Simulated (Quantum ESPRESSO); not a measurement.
# BaO (Fm-3m): phonons by level of theory, part 2 of 4

Aim: how far do the phonons of BaO (Fm-3m) hang on the functional and the potentials?

Quantum ESPRESSO 7.5; DFT LDA, scalar-relativistic, plane waves, PseudoDojo norm-conserving pseudopotentials.

So far. Step 2 (A first look): A gap of 1.8 eV opens on this mesh, so the crystal is taken as an insulator; the start stands at -3.1 GPa. Step 4 (Ground state): The cell stands at -0.019 GPa, close enough for phonons.

The database entry behind the starting cell differs from later determinations by our own check (0.1 to 0.3 % short, probably kX units), so it need not match the best structure at ambient conditions.

### 5. Zone-centre response

At q = 0 one unit cell holds all displacements; symmetry groups them into irreducible representations that are solved one by one. The response to a field gives ε∞ and the Born charges, which polar modes need.

File ph.in:

```
phonons
 &inputph
    prefix='x',
    outdir='./tmp',
    fildyn='g.dyn',
    tr2_ph=1.0d-18,
    epsil=.true.,
 /
0.000000000000 0.000000000000 0.000000000000
```

Started as:

```bash
$ OMP_NUM_THREADS=1 mpirun -n 4 ph.x -nk 4 -in ph.in > ph.out
```

The log of the run:

```text
[banners, grids, parts of the stress and lines that vanish by symmetry left out]
[banner, memory and clock lines left out]
Program PHONON v.7.5

     ./tmp/x.save/

     IMPORTANT: XC functional enforced from input :
     Exchange-correlation= PW
                           (   1   4   0   0   0   0   0)
     Any further DFT definition will be discarded
     Please, verify this is what you really want

     G-vector sticks info

     Reading collected, re-writing distributed wavefunctions in ./tmp/

     Number and degeneracy of irreps per q-point
       N         xq(1)         xq(2)         xq(3)   N irreps
       1   0.000000000   0.000000000   0.000000000       2
        3   3

     Calculation of q =    0.0000000   0.0000000   0.0000000

     phonons

     bravais-lattice index     =            0
     lattice parameter (alat)  =       7.2853  a.u.
     unit-cell volume          =     273.4224 (a.u.)^3
     number of atoms/cell      =            2
     number of atomic types    =            2
     kinetic-energy cut-off    =      84.0000  Ry
     charge density cut-off    =     336.0000  Ry
     convergence threshold     =      1.0E-18
     beta                      =       0.7000
     number of iterations used =            4
     Exchange-correlation= PW
                           (   1   4   0   0   0   0   0)

     celldm(1)=    7.28534  celldm(2)=    0.00000  celldm(3)=    0.00000
     celldm(4)=    0.00000  celldm(5)=    0.00000  celldm(6)=    0.00000

     crystal axes: (cart. coord. in units of alat)
               a(1) = (  0.0000  0.7071  0.7071 )
               a(2) = (  0.7071  0.0000  0.7071 )
               a(3) = (  0.7071  0.7071  0.0000 )

     reciprocal axes: (cart. coord. in units 2 pi/alat)
               b(1) = ( -0.7071  0.7071  0.7071 )
               b(2) = (  0.7071 -0.7071  0.7071 )
               b(3) = (  0.7071  0.7071 -0.7071 )

     Atoms inside the unit cell:

     Cartesian axes

     site n.  atom      mass           positions (alat units)
        1  Ba    137.3270   tau(    1) = (    0.00000    0.00000    0.00000  )
        2  O      15.9990   tau(    2) = (    0.70711    0.70711    0.70711  )

     Computing dynamical matrix for
                    q = (   0.0000000   0.0000000   0.0000000 )

     49 Sym.Ops. (with q -> -q+G )

     G cutoff =  451.7300  (  28475 G-vectors)     FFT grid: ( 45, 45, 45)
     number of k points=    29
                       cart. coord. in units 2pi/alat
        k(    1) = (   0.0000000   0.0000000   0.0000000), wk =   0.0039062
        k(    2) = (   0.0883883   0.0883883  -0.0883883), wk =   0.0312500
        k(    3) = (   0.1767767   0.1767767  -0.1767767), wk =   0.0312500
        [... further k-points left out ...]

     PseudoPot. # 1 for Ba read from file:
     ./pseudo/Ba.upf
     Pseudo is Norm-conserving + core correction, Zval = 10.0
     Using radial grid of 1912 points,  6 beta functions with:
                l(1) =   0
                l(2) =   0
                l(3) =   1
                l(4) =   1
                l(5) =   2
                l(6) =   2

     PseudoPot. # 2 for O  read from file:
     ./pseudo/O.upf
     Pseudo is Norm-conserving + core correction, Zval =  6.0
     Using radial grid of  926 points,  5 beta functions with:
                l(1) =   0
                l(2) =   0
                l(3) =   1
                l(4) =   1
                l(5) =   2

     Mode symmetry, O_h (m-3m)  point group:

     Electric field:
     Dielectric constant
     Born effective charges as d Force / d E

     Atomic displacements:
     There are    2 irreducible representations

     Representation     1      3 modes -  To be done

     Representation     2      3 modes -  To be done

     Alpha used in Ewald sum =   2.8000

     Electric Fields Calculation

      iter #   1   av.it.:   7.2
      thresh= 1.000E-02 alpha_mix =  0.700 |ddv_scf|^2 =  6.119E-08

      iter #   2   av.it.:  12.9
      thresh= 2.474E-05 alpha_mix =  0.700 |ddv_scf|^2 =  3.953E-09

      iter #   3   av.it.:  12.7
      thresh= 6.287E-06 alpha_mix =  0.700 |ddv_scf|^2 =  5.764E-11

      iter #   4   av.it.:  12.9
      thresh= 7.592E-07 alpha_mix =  0.700 |ddv_scf|^2 =  2.285E-12

      iter #   5   av.it.:  12.4
      thresh= 1.512E-07 alpha_mix =  0.700 |ddv_scf|^2 =  6.464E-14

      iter #   6   av.it.:  12.7
      thresh= 2.543E-08 alpha_mix =  0.700 |ddv_scf|^2 =  2.156E-16

      iter #   7   av.it.:  13.0
      thresh= 1.468E-09 alpha_mix =  0.700 |ddv_scf|^2 =  1.092E-17

      iter #   8   av.it.:  13.2
      thresh= 3.305E-10 alpha_mix =  0.700 |ddv_scf|^2 =  1.386E-20

     End of electric fields calculation

          Dielectric constant in cartesian axis

          (       4.332327743      -0.000000000      -0.000000000 )
          (      -0.000000000       4.332327743       0.000000000 )
          (      -0.000000000      -0.000000000       4.332327743 )

          Effective charges (d Force / dE) in cartesian axis without acoustic sum rule applied (asr)

           atom    1  Ba    Mean Z*:        2.79674
      Ex  (        2.79674        0.00000        0.00000 )
      Ey  (        0.00000        2.79674        0.00000 )
      Ez  (        0.00000        0.00000        2.79674 )
           atom    2  O     Mean Z*:       -2.79751
      Ex  (       -2.79751        0.00000        0.00000 )
      Ey  (        0.00000       -2.79751        0.00000 )
      Ez  (        0.00000        0.00000       -2.79751 )

          Effective charges Sum: Mean:       -0.00076
             -0.00076        0.00000        0.00000
              0.00000       -0.00076        0.00000
              0.00000        0.00000       -0.00076

          Effective charges (d Force / dE) in cartesian axis with asr applied:
           atom    1  Ba    Mean Z*:        2.79712
      E*x (        2.79712       -0.00000        0.00000 )
      E*y (        0.00000        2.79712       -0.00000 )
      E*z (       -0.00000       -0.00000        2.79712 )
           atom    2  O     Mean Z*:       -2.79712
      E*x (       -2.79712        0.00000       -0.00000 )
      E*y (       -0.00000       -2.79712        0.00000 )
      E*z (        0.00000        0.00000       -2.79712 )

     Representation #   1 modes #   1   2   3

     Self-consistent Calculation

      iter #   1   av.it.:   7.0
      thresh= 1.000E-02 alpha_mix =  0.700 |ddv_scf|^2 =  4.650E-07

      iter #   2   av.it.:  13.2
      thresh= 6.819E-05 alpha_mix =  0.700 |ddv_scf|^2 =  1.693E-08

      iter #   3   av.it.:  13.3
      thresh= 1.301E-05 alpha_mix =  0.700 |ddv_scf|^2 =  2.264E-10

      iter #   4   av.it.:  13.2
      thresh= 1.505E-06 alpha_mix =  0.700 |ddv_scf|^2 =  5.179E-12

      iter #   5   av.it.:  13.1
      thresh= 2.276E-07 alpha_mix =  0.700 |ddv_scf|^2 =  6.528E-14

      iter #   6   av.it.:  12.9
      thresh= 2.555E-08 alpha_mix =  0.700 |ddv_scf|^2 =  1.872E-16

[...]
End of self-consistent calculation

     Convergence has been achieved

     Representation #   2 modes #   4   5   6

     Self-consistent Calculation

[...]
iter #   2   av.it.:  13.5
      thresh= 4.100E-05 alpha_mix =  0.700 |ddv_scf|^2 =  1.326E-08

      iter #   3   av.it.:  13.4
      thresh= 1.151E-05 alpha_mix =  0.700 |ddv_scf|^2 =  1.602E-10

      iter #   4   av.it.:  13.3
      thresh= 1.266E-06 alpha_mix =  0.700 |ddv_scf|^2 =  1.537E-13

      iter #   5   av.it.:  13.1
      thresh= 3.921E-08 alpha_mix =  0.700 |ddv_scf|^2 =  5.435E-15

      iter #   6   av.it.:  13.7
      thresh= 7.372E-09 alpha_mix =  0.700 |ddv_scf|^2 =  7.156E-17

      iter #   7   av.it.:  13.6
      thresh= 8.459E-10 alpha_mix =  0.700 |ddv_scf|^2 =  2.104E-18

      iter #   8   av.it.:  13.3
      thresh= 1.450E-10 alpha_mix =  0.700 |ddv_scf|^2 =  1.795E-20

     End of self-consistent calculation

     Convergence has been achieved

     Number of q in the star =    1
     List of q in the star:
          1   0.000000000   0.000000000   0.000000000

          Dielectric constant in cartesian axis

          (       4.332327743      -0.000000000      -0.000000000 )
          (      -0.000000000       4.332327743       0.000000000 )
          (      -0.000000000      -0.000000000       4.332327743 )

          Effective charges (d Force / dE) in cartesian axis without acoustic sum rule applied (asr)

           atom    1  Ba    Mean Z*:        2.79674
      Ex  (        2.79674        0.00000        0.00000 )
      Ey  (        0.00000        2.79674        0.00000 )
      Ez  (        0.00000        0.00000        2.79674 )
           atom    2  O     Mean Z*:       -2.79751
      Ex  (       -2.79751        0.00000        0.00000 )
      Ey  (        0.00000       -2.79751        0.00000 )
      Ez  (        0.00000        0.00000       -2.79751 )

          Effective charges Sum: Mean:       -0.00076
             -0.00076        0.00000        0.00000
              0.00000       -0.00076        0.00000
              0.00000        0.00000       -0.00076

          Effective charges (d Force / dE) in cartesian axis with asr applied:
           atom    1  Ba    Mean Z*:        2.79712
      E*x (        2.79712       -0.00000        0.00000 )
      E*y (        0.00000        2.79712       -0.00000 )
      E*z (       -0.00000       -0.00000        2.79712 )
           atom    2  O     Mean Z*:       -2.79712
      E*x (       -2.79712        0.00000       -0.00000 )
      E*y (       -0.00000       -2.79712        0.00000 )
      E*z (        0.00000        0.00000       -2.79712 )

     Diagonalizing the dynamical matrix

     q = (    0.000000000   0.000000000   0.000000000 )

 **************************************************************************
     freq (    1) =      -0.034804 [THz] =      -1.160939 [cm-1]
     freq (    2) =      -0.034804 [THz] =      -1.160939 [cm-1]
     freq (    3) =      -0.034804 [THz] =      -1.160939 [cm-1]
     freq (    4) =       2.928413 [THz] =      97.681350 [cm-1]
     freq (    5) =       2.928413 [THz] =      97.681350 [cm-1]
     freq (    6) =       2.928413 [THz] =      97.681350 [cm-1]
 **************************************************************************

     Mode symmetry, O_h (m-3m)  point group:

     freq (   1-   3) =         -1.2  [cm-1]   --> T_1u G_15  G_4- I
     freq (   4-   6) =         97.7  [cm-1]   --> T_1u G_15  G_4- I
```

The job ended after 2.8 min (4 MPI ranks of Intel Xeon at 2.70GHz, shared host).

Read from the output:

```yaml
miss_of_the_charge_sum_rule: 7.70e-4 e
largest_acoustic_frequency_at_the_zone_centre_before_the_sum_rule: -1.16 cm⁻¹
highest_optical_zone_centre_mode_no_lo_to_term: 97.68 cm⁻¹
lowest_optical_zone_centre_mode: 97.68 cm⁻¹
mean_high_frequency_dielectric_constant: 4.332
largest_born_charge_in_size_third_of_the_trace: 2.797 e
```

Born charge (rows field, columns displacement), before the sum rule (e), principal values of the symmetric part by kind of site:

```
atom  atoms with these values    low  middle   high   mean
 Ba1                        1   2.80    2.80   2.80   2.80
  O2                        1  -2.80   -2.80  -2.80  -2.80
```

In full for Ba1:

```
2.80 0.00 0.00
0.00 2.80 0.00
0.00 0.00 2.80
```

High-frequency dielectric tensor:

```
4.33 0.00 0.00
0.00 4.33 0.00
0.00 0.00 4.33
```

The acoustic modes at Γ come out as far as 1.2 cm⁻¹ from zero, where they should vanish, a small numerical error; the Born charges miss their sum rule by 7.7e-4 e, which is good.

### 6. Modes with the sum rule

A rigid shift of the crystal must cost nothing, but grids and finite bases break this; the acoustic sum rule is imposed before the matrix is diagonalised again. With Born charges the intensities follow, and the static dielectric tensor.

File dynmat.in:

```
 &input
    fildyn='g.dyn',
    asr='simple',
    fileig='dynmat.eig',
    lperm=.true.,
 /
```

Started as:

```bash
$ dynmat.x -in dynmat.in > dynmat.out
```

The log of the run:

```text
[banner, memory and clock lines left out]
Program DYNMAT v.7.5

     Reading Dynamical Matrix from file g.dyn
     ...Force constants read
     ...epsilon and Z* read
     A direction for q was not specified:TO-LO splitting will be absent

     Polarizability (A^3 units)
     multiply by 0.473759 for Clausius-Mossotti correction
        10.744231   -0.000000   -0.000000
        -0.000000   10.744231   -0.000000
        -0.000000    0.000000   10.744231

     IR activities are in (D/A)^2/amu units

# mode   [cm-1]    [THz]      IR
    1     -0.00   -0.0000    0.0000
    2     -0.00   -0.0000    0.0000
    3      0.00    0.0000    0.0000
    4     97.75    2.9305   12.5968
    5     97.75    2.9305   12.5968
    6     97.75    2.9305   12.5968

Electronic dielectric permittivity tensor (relative, adimensional)
         4.332328   -0.000000   -0.000000
        -0.000000    4.332328   -0.000000
        -0.000000    0.000000    4.332328

 ... with zone-center polar mode contributions
        73.730352    0.000000   -0.000000
         0.000000   73.730352    0.000000
        -0.000000    0.000000   73.730352
```

The job ended after 0.8 s (1 thread).

Read from the output:

```yaml
highest_optical_zone_centre_mode_no_lo_to_term: 97.75 cm⁻¹
lowest_optical_zone_centre_mode: 97.75 cm⁻¹
mean_static_dielectric_constant: 73.73
```

Unit eigenvectors of the mass-weighted matrix after the sum rule; no LO-TO term. Modes at Γ, with each element's share of the kinetic energy:

```
mode  frequency (cm⁻¹)  symmetry  Ba %  O %
   1               0.0  acoustic    90   10
   2               0.0  acoustic    90   10
   3               0.0  acoustic    90   10
   4              97.8       T1u    10   90
   5              97.8       T1u    10   90
   6              97.8       T1u    10   90
```

Displacements in mode 4 (97.8 cm⁻¹), the largest set to 1:
```
Ba1 -0.07 -0.12  0.00
O2   0.58  1.00  0.00
```

Degenerate modes summed, no LO-TO term. Infrared lines, with heights relative to the strongest:

```
position (cm⁻¹)  lines merged  label  IR intensity, relative
             98             3    T1u                     100
```

Static dielectric tensor (ions relaxed, fixed cell):

```
73.73  0.00  0.00
 0.00 73.73  0.00
 0.00  0.00 73.73
```

The rule moves no optical mode by more than 0.1 cm⁻¹.

### 7. The LO-TO splitting (1 0 0)

A longitudinal polar mode sets up a macroscopic field that stiffens it; the term hangs on the direction from which q goes to zero.

File dynmat.in:

```
 &input
    fildyn='g.dyn',
    asr='simple',
    fileig='dynmat.eig',
    q(1)=1.0,
    q(2)=0.0,
    q(3)=0.0,
 /
```

Started as:

```bash
$ dynmat.x -in dynmat.in > dynmat.out
```

The log of the run:

```text
[banner, memory and clock lines left out]
Program DYNMAT v.7.5

     Reading Dynamical Matrix from file g.dyn
     ...Force constants read
     ...epsilon and Z* read

     Polarizability (A^3 units)
     multiply by 0.473759 for Clausius-Mossotti correction
        10.744231   -0.000000   -0.000000
        -0.000000   10.744231   -0.000000
        -0.000000    0.000000   10.744231

     IR activities are in (D/A)^2/amu units

# mode   [cm-1]    [THz]      IR
    1     -0.00   -0.0000    0.0000
    2      0.00    0.0000    0.0000
    3      0.00    0.0000    0.0000
    4     97.75    2.9305   12.5968
    5     97.75    2.9305   12.5968
    6    403.25   12.0892   12.5968
```

Wall time 0.78 s (1 thread).

Read from the output:

```
highest mode moved by the LO-TO term : 403.2 cm⁻¹
```

Zone-centre frequencies as printed; negative means imaginary. Modes:

```
mode  frequency (cm⁻¹)
   1                 0
   2                 0
   3                 0
   4             97.75
   5             97.75
   6             403.2
```

The field moves one mode, from 98 to 403 cm⁻¹; the others stay.

### 8. Relaxing the cell and atoms, PBE, PseudoDojo NC

Each level has its own equilibrium cell, and frequencies belong to that cell.

The potential files change with the level, under the same file names as before.

This step: DFT PBE, scalar-relativistic, plane waves, PseudoDojo norm-conserving pseudopotentials (Quantum ESPRESSO 7.5).

File relax.in:

```
 &control
    calculation='vc-relax',
    prefix='x',
    outdir='./tmp',
    pseudo_dir='./pseudo',
    tprnfor=.true.,
    tstress=.true.,
    forc_conv_thr=2.0d-05,
    etot_conv_thr=1.0d-07,
    nstep=40,
 /
 &system
    ibrav=0,
    nat=2,
    ntyp=2,
    ecutwfc=101,
    occupations='fixed',
    nbnd=10,
 /
 &electrons
    conv_thr=1.0d-11,
    mixing_beta=0.7,
    electron_maxstep=100,
 /
 &ions
 /
 &cell
    press_conv_thr=0.2,
 /
ATOMIC_SPECIES
 Ba    137.3270  Ba.upf
 O      15.9990  O.upf
CELL_PARAMETERS angstrom
     0.000000000    2.726062677    2.726062677
     2.726062677    0.000000000    2.726062677
     2.726062677    2.726062677    0.000000000
ATOMIC_POSITIONS crystal
 Ba     0.000000000   0.000000000   0.000000000
 O      0.500000000   0.500000000   0.500000000
K_POINTS automatic
 8 8 8 0 0 0
```

Started as:

```bash
$ OMP_NUM_THREADS=1 mpirun -n 4 pw.x -nk 4 -in relax.in > relax.out
```

The log of the run:

```text
[banners, grids, parts of the stress and lines that vanish by symmetry left out]
[banner, memory and clock lines left out]
Program PWSCF v.7.5

[...]
kinetic-energy cutoff     =     101.0000  Ry
     charge density cutoff     =     404.0000  Ry
     scf convergence threshold =      1.0E-11
[...]
energy convergence thresh.=      1.0E-07
     force convergence thresh. =      2.0E-05
     press convergence thresh. =      2.0E-01
     Exchange-correlation= PBE
                           (   1   4   3   4   0   0   0)
[...]
48 Sym. Ops., with inversion, found
[...]
number of k points=    29
[...]
End of self-consistent calculation
[...]
highest occupied, lowest unoccupied level (ev):     9.3483   11.1881
!    total energy              =     -89.45655071 Ry
[...]
convergence has been achieved in  17 iterations
[...]
charge density cutoff     =     404.0000  Ry
     scf convergence threshold =      1.0E-13
[...]
press convergence thresh. =      2.0E-01
     Exchange-correlation= PBE
                           (   1   4   3   4   0   0   0)
[...]
48 Sym. Ops., with inversion, found
[...]
number of k points=    29
[...]
c_bands:  1 eigenvalues not converged
     c_bands:  1 eigenvalues not converged
[...]
End of self-consistent calculation
[...]
highest occupied, lowest unoccupied level (ev):     8.2936   10.3939
!    total energy              =     -89.46072466 Ry
[...]
convergence has been achieved in  19 iterations
[...]
atom    1 type  1   force =    -0.00000000   -0.00000000    0.00000000
     atom    2 type  2   force =     0.00000000    0.00000000   -0.00000000
     Total force =     0.000000     Total SCF correction =     0.000000
[...]
total   stress  (Ry/bohr**3)                   (kbar)     P=        0.00
[...]
XML data file, charge density, pseudopotentials, collected wavefunctions
```

Run time: 63 s. Hardware: 4 MPI ranks; 4.2 min of CPU time.

The steps of the relaxation:

```
step  energy less that of the first step (eV)  largest force (eV/Å)  pressure (GPa)  volume (Å³)
   1                                   0.0000                0.0000            6.15        40.52
   2                                  -0.0378                0.0000            3.35        41.80
   3                                  -0.0558                0.0000            0.72        43.24
   4                                  -0.0567                0.0000            0.05        43.66
   5                                  -0.0568                0.0000            0.00        43.69
   6                                  -0.0568                0.0000            0.00        43.69
   7                                  -0.0568                0.0000            0.00        43.69
```

```
conventional cell, symmetrised  before  after  change
                         a (Å)   5.452  5.591  +2.5 %
                         b (Å)   5.452  5.591  +2.5 %
                         c (Å)   5.452  5.591  +2.5 %
              volume (Å³/atom)   20.26  21.84  +7.8 %
```

Final coordinates:

```
CELL_PARAMETERS angstrom
0.00000 2.79543 2.79543
2.79543 0.00000 2.79543
2.79543 2.79543 0.00000
ATOMIC_POSITIONS crystal
Ba 0.00000 0.00000 0.00000
O 0.50000 0.50000 0.50000
```

Numbers from this step:

```yaml
volume_per_atom: 21.84 Å³
pressure: 0 GPa
gap_on_the_k_mesh: 2.100 eV
```

The volume changes by +7.8 % from the cell with which this run began.

[end of part 2 of 4]

[Host names and launcher messages were left out of these logs when they were recorded.]

[Logs are printed without paths, hosts, clocks, repeated set-up lines and the standing remarks that a program may print on its own settings, such as how far it seeks lower states.]

[Hosts, paths, dates, database ids (printed as entryN), source tags and the programs' standing remarks are cut or masked in the printed files.]
